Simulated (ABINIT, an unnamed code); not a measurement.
K2NaAlH6 (Fm-3m), treated twice.

Symmetry: Fm-3m, No. 225, cubic system. Conventional cell: a = 8.028 Å, b = 8.028 Å, c = 8.028 Å, α = 90.00°, β = 90.00°, γ = 90.00°. Nearest to K lie 12 H at 2.85 Å. Nearest to Na lie 6 H at 2.25 Å. Al has 6 H at 1.76 Å nearest. Nearest to H lie 1 Al at 1.76 Å and 1 Na at 2.25 Å and 4 H at 2.49 Å and 4 K at 2.85 Å. Farther neighbours are not listed.

```xyz
10
Lattice="0.0000 4.0140 4.0140 4.0140 0.0000 4.0140 4.0140 4.0140 0.0000" Properties=species:S:1:pos:R:3 pbc="T T T"
K     2.0070    2.0070    2.0070
K     6.0210    6.0210    6.0210
Na    4.0140    4.0140    4.0140
Al    0.0000    0.0000    0.0000
H     4.0140    1.7624    4.0140
H     6.2657    4.0140    4.0140
H     4.0140    6.2657    4.0140
H     1.7624    4.0140    4.0140
H     4.0140    4.0140    6.2657
H     4.0140    4.0140    1.7624
```

The cell and positions are those that the Materials Project relaxed with its own functionals (PBE, PBE+U or r2SCAN), kept fixed.

The first (ABINIT, G0W0 on LDA, norm-conserving files, 2×2×2 mesh, 103 bands, screening to 114.3 eV, Godby-Needs plasmon pole) moved the gap on the mesh from 2.02 eV to 4.18 eV.

What gap does the second give (unnamed code, G0W0 on LDA, norm-conserving files, 2×2×2 mesh, 103 bands, screening to 114.29 eV, contour deformation)?

4.16 eV, that is −0.02 eV from the first. The starting gaps already differ by −0.03 eV, and the corrections by +0.01 eV.

In the G0W0 run levels were corrected at 2 k points alone, so a gap called «on the mesh» is the least over those, and an edge elsewhere would be missed.

The 2×2×2 mesh is coarse for this cell (its supercell is 11 Å along the shortest edge). The RPA ε∞ on it, from the LDA start, is 3.80; such meshes misread the long-range screening, most where the gap is narrow.

Measured cost of this study's runs, whether or not they are used above (LDA, K2NaAlH6, 10 atoms), on shared hosts:

| program | run | k-mesh | cutoff | bands | empty bands | screening cutoff | frequencies | hardware | wall time |
| --- | --- | --- | --- | --- | --- | --- | --- | --- | --- |
| unnamed code | G0W0 | 2×2×2 | 1034 eV | – | 85 | 114.3 eV | contour deformation | 4 threads of Arm Neoverse V2 | 3.8 s |

Each time is that of one step. Some steps read the files of earlier runs, which need not all be listed here.

[Paths, hosts, dates, memory and timing lines, banners, echoed tables and standing remarks are left out of the program output.]

[Logs are printed without paths, hosts, clocks, repeated set-up lines and the standing remarks that a program may print on its own settings, such as how far it seeks lower states.]

[Runs of the session that timed out or met a known fault of the program may be left out.]

[Hosts, paths, dates, database ids (printed as entryN), source tags and the programs' standing remarks are cut or masked in the printed files.]

[G0W0 gaps are taken among the corrected bands and points alone; a level outside them can change the order at an edge.]

[Where the unnamed code stands beside ABINIT at settings called matched, ABINIT's density can come from a denser mesh and the files from another edition; pairs whose starting gaps differed by over 0.03 eV were left out, so agreement reads better than it is.]
